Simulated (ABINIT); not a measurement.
Two runs on SiO2 (P3_221).

The structure is trigonal, space group P3_221 (No. 154). Conventional cell: a = 4.916 Å, b = 4.916 Å, c = 5.408 Å, α = 90.00°, β = 90.00°, γ = 120.00°. Nearest to Si lie 4 O at 1.61 Å. Nearest to O lie 2 Si at 1.61 Å. Farther neighbours and most contacts between anions are not listed.

```xyz
9
Lattice="4.9164 0.0000 0.0000 -2.4582 4.2577 0.0000 0.0000 0.0000 5.4084" Properties=species:S:1:pos:R:3 pbc="T T T"
Si    2.3094    0.0000    3.6056
Si   -1.1547    2.0000    1.8028
Si    1.3035    2.2577    0.0000
O     1.3754    1.1393    4.2487
O     3.2420    0.6215    2.4459
O     2.7571    2.4970    0.6431
O     0.2990    1.7607    1.1597
O    -1.0828    3.1184    2.9625
O     0.7839    3.6362    4.7653
```

The cell and positions come from the Crystallography Open Database and are kept as given unless a step says otherwise.

The first (ABINIT, G0W0 on PBE, norm-conserving files, 3×3×2 mesh, 201 bands, screening to 106.1 eV, Godby-Needs plasmon pole) moved the gap on the mesh from 6.03 eV to 8.54 eV.

**Question.** What gap does the second give (ABINIT, G0W0 on PBE, norm-conserving files, 3×3×2 mesh, 201 bands, screening to 106.1 eV, contour deformation)?

8.55 eV, that is +0.01 eV from the first. These two treatments agree here; that need not hold for other pole counts or grids.

The 3×3×2 mesh is coarse for this cell, which bears on the long-range parts of exchange and screening.

Measured cost of this study's runs, whether or not they are used above (ABINIT, PBE, SiO2, 9 atoms, cutoff 36 Ha), all on 4 MPI ranks of Arm Neoverse V1, shared host:

| run | k-mesh | bands | screening cutoff | frequencies | wall time |
| --- | --- | --- | --- | --- | --- |
| SCF | 6×6×4 | – | – | – | 80 s |
| states at fixed density | 3×3×2 | 221 | – | – | 2.8 min |
| screening | 3×3×2 | 201 | 3.9 Ha | plasmon pole | 2.1 min |
| G0W0 self-energy | 3×3×2 | 201 | 3.9 Ha | plasmon pole | 4.7 min |
| screening | 3×3×2 | 201 | 3.9 Ha | – | 2.6 min |
| G0W0 self-energy | 3×3×2 | 201 | 3.9 Ha | contour deformation | 2.8 min |

Each time is that of one step. Some steps read the files of earlier runs, which need not all be listed here.

[Paths, hosts, dates, memory and timing lines, banners, echoed tables and standing remarks are left out of the program output.]

[Logs are printed without paths, hosts, clocks, repeated set-up lines and the standing remarks that a program may print on its own settings, such as how far it seeks lower states.]

[Runs of the session that timed out or met a known fault of the program may be left out.]

[Hosts, paths, dates, database ids (printed as entryN), source tags and the programs' standing remarks are cut or masked in the printed files.]

[G0W0 gaps are taken among the corrected bands and points alone; a level outside them can change the order at an edge.]

[Where the unnamed code stands beside ABINIT at settings called matched, ABINIT's density can come from a denser mesh and the files from another edition; pairs whose starting gaps differed by over 0.03 eV were left out, so agreement reads better than it is.]
